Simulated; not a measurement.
# Charge state −1 of V_N in AlN (F-43m), part 2 of 2

One charge state (−1) of a vacancy in AlN (F-43m), run in a cell of 54 host atoms with 1 N taken out.

Plane-wave PAW DFT, r2SCAN; relaxation and single points of a defect supercell at fixed charge in a uniform background.

So far: The structure; Relaxing the atoms, r2SCAN.

## Step 3: Single point

Level of this step: plane-wave PAW DFT, r2SCAN; single point of a charged defect supercell on the structure relaxed with r2SCAN.

Defect states can disperse in a cell of this size, so the energy is taken again at a 2×2×2 shifted mesh, on the relaxed structure. This run also reports how far each state near the gap is spread.

The sampling is now a 2×2×2 shifted mesh.

File qm1.point/input.yaml:

```yaml
crystal:
  checkpoint: "../qm1.relax.run"
  host: checkpoint
total_charge: -1
basis:
  ecutwfc: 500
  xc_grid: 2
hamiltonian:
  xc: r2scan
kpoints:
  mp_grid: { grid: [2, 2, 2], shift: [0.5, 0.5, 0.5] }
scf:
  occupations: { method: fermi_dirac, width: 0.01 }
  max_iter: 60
output:
  forces: true
  eigenvalues: true
  charged_corrections:
    epsilon: 4.64
    static_epsilon: 8.52
    defect_position: [0.416667, 0.416667, 0.416667]
  eigenstates: { localisation: true }
  populations: true
  band_densities: [{ bands: [v1, v1] }, { bands: [c1, c1] }]
  write_density: true
  write_potential: true
  volumetric_format: npy
  elf: true
checkpoint:
  read: "../qm1.relax.run"
  write: "../qm1.point.run"
  compress: false
  write_wavefunctions: false
  write_every: 100000
```

Run with:

```bash
$ dft run input.yaml --threads 4 --pin off --max-ram 7536MiB --backend cpu --events-out ev --progress --plain --runs-dir out
```

Numbers of over 12 decimals in the logs are rounded to 6 here.

The program printed:

```text
[...]
crystal.checkpoint: the structure is that of <dir>, a `relax` run, at its step 9: its result, under r2scan at a charge of -1 e; 53 atoms read, 0 with a starting moment; crystal.structure_sha256 for this input is
[...]
Crystal: 53 atoms, lattice volume = 563.217 Å³
Basis set: ecut = 500 eV, 14331 PW (Γ), exchange–correlation on 144×144×144 points (8 copies of the dense FFT grid, shifted against one another)
Bands: 159, of which v1, the nominal top of the filled ones, is band 106 counted from 1 (105 counted from 0)
Symmetry: 1 space group operations
[...]
k-points: 4 of 8 (time reversal used)
[...]
Stability of the state it starts from, as read at its close in the unpolarized treatment: not read negative (Ritz values of 1 − χ₀K, real part plus size of imaginary part, from 0.99 to 1.3, by its mixing steps under no symmetry)
[...]
SCF iter   7: F=-24665.992280 eV  HF=-24665.992280 eV  |F-HF|=5.86e-8  |Δ(HF+E_count)|=   1.77e-7  Δρ=3.66e-6  dr2=9.63e-8  dr2_τ=1.02e-8  ethr=4.72e-11  ⟨swp⟩=15.8  Hψ=4335  notcnv=0
SCF 1 converged in 7 iterations: F = -24665.992280 eV  dr2 = 9.63e-8
[...]
SCF converged after 7 iterations
Free energy (F): -24665.992280 eV
[...]
Internal energy: -24665.992280 eV  (E = F + TS)
E sigma→0 (E₀):  -24665.992280 eV
Fermi energy:    10.473261 eV
[...]
--- Forces (eV/Å), atoms counted from 1 ---
  atom   1  Al     0.04801298     0.02832922     0.05419348
  atom   2  N     -0.01878467    -0.03759005    -0.01827699
  [... 9 atoms left out ...]
  atom  12  N     -0.04277663     0.04806411    -0.03280648
  [... 3 atoms left out ...]
  atom  16  N     -0.15363468    -0.24801426     0.04640372
  [... 5 atoms left out ...]
  atom  22  N      0.01205739    -0.08885700     0.01989930
  [... 1 atom left out ...]
  atom  24  N     -0.00460461     0.19736509     0.02803913
  [... 2 atoms left out ...]
  atom  27  Al     0.12119627     0.16795402     0.12348889
  atom  28  Al    -0.15110616    -0.06824271    -0.11638105
  [... 3 atoms left out ...]
  atom  32  Al     0.03073295    -0.12144022     0.04268176
  atom  33  N     -0.06447181     0.02646669    -0.07408700
  [... 9 atoms left out ...]
  atom  43  N     -0.03798005     0.05095383    -0.05055101
  atom  44  Al    -0.12189006    -0.06644936    -0.14725633
  [... 9 atoms left out ...]
  max |Σ_I F_I| component: 3.36e-2 eV/Å
--- Charged-cell corrections in eV (Makov–Payne, q = -1.000 e, ε = 4.640 of the electrons, 8.520 with the ions) ---
[...]
E_corr1          = +0.542689  (monopole, q²α_M/2εL)
  F Makov-Payne    = n/a  (the rows are of the electrons' constant alone; dft place-levels tells what screens the charge)
[...]
--- Band table (eV) ---
[...]
[... further k-points left out ...]
--- Löwdin populations: 53 sites ---
  site symbol       q [e]
     0     Al      1.8813
     1      N      6.0701
  [... 9 atoms left out ...]
    11      N      6.0332
  [... 3 atoms left out ...]
    15      N      6.0706
  [... 5 atoms left out ...]
    21      N      6.0351
  [... 1 atom left out ...]
    23      N      6.0685
  [... 2 atoms left out ...]
    26     Al      2.2322
    27     Al      2.2359
  [... 3 atoms left out ...]
    31     Al      2.2475
    32      N      6.0342
  [... 9 atoms left out ...]
    42      N      6.0331
    43     Al      2.2364
  [... 9 atoms left out ...]
  spilling = 0.008804 (of n_electrons = 212.000000)
--- Band densities, each state counted as filled ---
  window                                       electrons  max residual (eV)  cut levels
  bands: [v1, v1]                               2.000000             1.4e-9           0
  bands: [c1, c1]                               2.000000             3.2e-4           0
```

Elapsed: 47 s, on 4 threads of Arm Neoverse V1, shared host; peak memory 2.4 GiB.

In the SCF lines HF is the Harris–Foulkes energy and dr2 the Hartree energy of the density residual, in eV; the loop may stop once dr2 is under the threshold and the program's other checks hold. Hψ counts applications of the Hamiltonian.

Under r2SCAN at a 2×2×2 shifted mesh the largest force component on this structure is 0.25 eV/Å, so it isn't at rest in these settings.

From eigenstates.tsv, first k-point; energies on the run's zero. The participation number counts the atoms that a state is spread over, of 53; bands count from 0.

```
spin  band  energy (eV)  occupation  participation  largest share on  share
both   100        6.283        2.00           26.4               N53   0.08
both   101        6.320        2.00           22.0               N53   0.09
both   102        6.468        2.00           27.1               N35   0.07
both   103        6.474        2.00           28.9               N47   0.06
both   104        6.691        2.00           13.9              Al32   0.13
both   105       10.239        2.00           13.5              Al27   0.14
both   106       11.334        0.00           30.9              Al32   0.08
both   107       11.451        0.00           20.0              Al32   0.12
both   108       11.666        0.00           25.2              Al44   0.09
both   109       11.816        0.00           48.3              Al52   0.03
both   110       11.845        0.00           34.4              Al44   0.07
```

Under r2SCAN at the first k-point of a 2×2×2 shifted mesh, the highest filled state is spread over 14 of 53 atoms, and the lowest empty one, 1.09 eV above it, is spread over 31 of 53 atoms.

Löwdin populations of the atoms near the centre, and their excess over far atoms of the same element, which can also hold differences between inequivalent host sites (the log counts sites from 0):

| atom | distance from the centre (Å) | electrons | excess |
| --- | --- | --- | --- |
| Al32 | 1.80 | 2.247 | 0.360 |
| Al28 | 1.84 | 2.236 | 0.349 |
| Al44 | 1.84 | 2.236 | 0.349 |
| Al27 | 1.88 | 2.232 | 0.345 |
| N12 | 3.02 | 6.033 | -0.035 |
| N33 | 3.03 | 6.034 | -0.034 |
| N43 | 3.03 | 6.033 | -0.035 |
| N22 | 3.03 | 6.035 | -0.033 |

Smooth density of the highest filled band in the ac plane at fractional y = 0.417, through the centre, with atoms of N within 0.45 Å of it.

Values in units of 1e-2 Å⁻³, 13 rows by 16 columns, each cell a mean:
```
0.0 0.0 0.0 0.1 0.3 0.7 1.0 1.2 0.5 0.1 0.0 0.0 0.0 0.0 0.1 0.1
0.1 0.0 0.0 0.0 0.2 1.2 1.6 0.6 0.3 0.1 0.0 0.1 0.0 0.0 0.0 0.1
0.0 0.1 0.1 0.0 0.1 0.6 3.3 1.2 0.1 0.0 0.0 0.2 0.0 0.0 0.0 0.0
0.0 0.2 0.3 0.1 0.1 0.9 6.4 5.1 0.6 0.1 0.0 0.1 0.2 0.1 0.0 0.0
0.0 0.0 0.1 0.1 0.2 0.4 0.8 1.0 0.3 0.1 0.1 0.0 0.0 0.0 0.0 0.0
0.1 0.1 0.1 0.2 0.2 1.2 3.8 4.3 2.2 0.5 0.1 0.2 0.0 0.1 0.2 0.2
1.0 1.5 0.4 0.8 1.3 0.6 2.3 6.0 6.1 2.2 0.6 2.5 0.4 0.3 0.5 1.0
3.1 6.2 4.5 1.1 4.7 4.7 1.3 1.7 4.9 3.5 0.8 7.1 4.3 2.6 1.1 1.2
0.4 0.6 1.8 0.5 2.9 7.6 6.1 1.4 0.8 1.2 0.4 0.9 1.0 1.0 1.2 0.6
0.1 0.0 0.1 0.1 0.5 2.1 4.2 2.5 0.6 0.2 0.2 0.1 0.1 0.0 0.2 0.2
0.0 0.0 0.0 0.1 0.1 0.8 1.4 0.6 0.3 0.1 0.0 0.1 0.0 0.0 0.0 0.0
0.1 0.2 0.1 0.0 0.1 1.0 7.0 4.0 0.3 0.0 0.1 0.3 0.2 0.0 0.0 0.0
0.0 0.1 0.1 0.0 0.1 0.3 2.4 2.4 0.3 0.0 0.0 0.1 0.1 0.1 0.0 0.0
```
Columns run along a (9.3 Å), rows up along c (9.3 Å). Atoms in or near the plane, at fractional coordinates: N at (0.08, 0.08), N at (0.08, 0.42), N at (0.09, 0.74), N at (0.42, 0.07), N at (0.42, 0.76), N at (0.75, 0.09), N at (0.76, 0.41), N at (0.75, 0.75).

Smooth density of the lowest empty band in the ac plane at fractional y = 0.417, through the centre, with atoms of N within 0.45 Å of it.

Values in units of 1e-2 Å⁻³, 13 rows by 16 columns, each cell a mean:
```
0.2 0.1 0.1 0.1 0.3 0.3 0.2 0.2 0.2 0.2 0.2 0.2 0.1 0.3 0.4 0.4
0.2 0.1 0.1 0.1 0.2 0.2 0.2 0.2 0.2 0.2 0.1 0.1 0.1 0.2 0.4 0.4
0.1 0.3 0.2 0.1 0.1 0.2 0.5 0.4 0.2 0.1 0.1 0.4 0.4 0.1 0.2 0.2
0.1 1.0 1.3 0.2 0.3 0.2 0.8 1.1 0.3 0.2 0.2 0.7 0.7 0.2 0.1 0.2
0.1 0.2 0.3 0.2 0.7 0.8 0.3 0.2 0.2 0.2 0.2 0.2 0.1 0.1 0.2 0.2
0.1 0.1 0.1 0.3 0.9 1.4 0.9 0.5 0.4 0.4 0.2 0.2 0.2 0.2 0.2 0.2
0.2 0.3 0.2 0.3 0.6 0.8 0.8 0.6 0.5 0.4 0.2 0.6 0.4 0.2 0.2 0.2
0.3 1.2 0.6 0.2 0.6 0.6 0.4 0.5 0.8 0.6 0.2 0.9 0.9 0.2 0.2 0.2
0.3 0.3 0.4 0.3 0.6 0.8 0.7 0.6 1.1 1.4 0.8 0.3 0.3 0.2 0.3 0.3
0.2 0.1 0.1 0.2 0.4 0.5 0.6 0.5 0.6 0.8 0.6 0.3 0.1 0.1 0.2 0.3
0.1 0.1 0.1 0.1 0.1 0.3 0.3 0.2 0.2 0.2 0.2 0.5 0.2 0.1 0.1 0.1
0.2 0.7 0.3 0.1 0.1 0.3 1.3 0.6 0.1 0.1 0.2 1.5 0.8 0.1 0.1 0.1
0.1 0.3 0.2 0.1 0.2 0.2 0.3 0.4 0.1 0.1 0.1 0.1 0.2 0.2 0.2 0.2
```
Columns run along a (9.3 Å), rows up along c (9.3 Å). Atoms in or near the plane, at fractional coordinates: N at (0.08, 0.08), N at (0.08, 0.42), N at (0.09, 0.74), N at (0.42, 0.07), N at (0.42, 0.76), N at (0.75, 0.09), N at (0.76, 0.41), N at (0.75, 0.75).

ELF in the ac plane at fractional y = 0.417, through the centre, with atoms of N within 0.45 Å of it. It is the smooth field of the valence electrons, not physical close to the nuclei.

Ten even steps from '0' (0.03) to '9' (0.87), each cell a mean:
```
15778740026888730036777510
21233211221234311221222211
87410014887310015886200026
99862015899841026999730037
88886215886785116887873137
96268613883288416972487327
98449942698589823896499614
69989972279889830489899721
15788872015666620036777510
22234443112322211222232112
87410012467642114786200036
99851013579986215899730048
87785225678998525887873148
84278536887899735873487338
98479734898788723796489625
79989831499877620489899821
15777720048865420136777610
21233310013432234432233211
87410013565310037885200026
99852015899731037999730037
97886215898874127876873138
95269514883488416961597227
98469832796279724896599615
79989950389889930589899711
```
Columns run along a (9.3 Å), rows up along c (9.3 Å). Atoms in or near the plane, at fractional coordinates: N at (0.08, 0.08), N at (0.08, 0.42), N at (0.09, 0.74), N at (0.42, 0.07), N at (0.42, 0.76), N at (0.75, 0.09), N at (0.76, 0.41), N at (0.75, 0.75).

From the caveats of place-levels on the r2SCAN run of this state at a 2×2×2 shifted mesh, each cut to its opening words:

- charge −1: it parts from the run at its places by a charge that spreads by about 1.3 Å along one vector (1.3 Å or more is wide), by its potential at epsilon 4.64, taken [...]
- charge −1: the host's ions (past the first shell or, of a walk that freed a part, those that it held) aren't shown at rest: they stand up to 0.074 Å off their sites, 0.74 [...]

## Step 4: Outcome

- charge: −1
- total moment: none, the run has no spin polarisation
- energy gained in the first finished relaxation of this state as set up: 1.99 eV, from the randomly displaced start
- largest displacement from the ideal sites: 0.19 Å
- atoms nearest to the centre: Al 1.80, Al 1.84, Al 1.84, Al 1.88, N 3.02, N 3.03, N 3.03, N 3.03 Å
- highest filled state at the first k-point: spread over 14 of 53 atoms
- lowest empty state at the first k-point: 1.09 eV above it, spread over 31 of 53 atoms

At charge −1 the cell relaxes by 1.99 eV from its start (a figure that depends in part on that start) in its first finished relaxation; after the last one (r2SCAN) atoms stand up to 0.19 Å from the ideal sites; at the first k-point the highest filled state is spread over 14 of 53 atoms and the lowest empty one lies 1.09 eV above it. place-levels (r2SCAN) holds charge −1 at 0 μB, and puts (0/−1) at 4.34 eV above the valence top, with a gap of 3.93 eV. The energy fell by 1.985 eV from the randomly displaced start; against the sites as typed, Al32 ends farthest off, by 0.19 Å, once the mean shift is taken out. Against a neutral run at the same places, place-levels reads the difference in charge as wide (1.32 Å where it is widest against the cell, wide from 1.31 Å); the carrier so read can be that of either run. Keep in mind: r2SCAN makes the gap too small and tends to spread out bound carriers; force components of up to 0.25 eV/Å remain in a run at the final settings.

[Logs are printed without paths, hosts, clocks, repeated set-up lines and the standing remarks that a program may print on its own settings, such as how far it seeks lower states.]

[Hosts, paths, dates, database ids (printed as entryN), source tags and the programs' standing remarks are cut or masked in the printed files.]

[A defect's name tells the site on which it was built; relaxed atoms can leave that site.]

[For some hosts the program warned that the k-mesh of the response run may be too coarse for force constants and the static dielectric constant; such warnings are not shown here.]
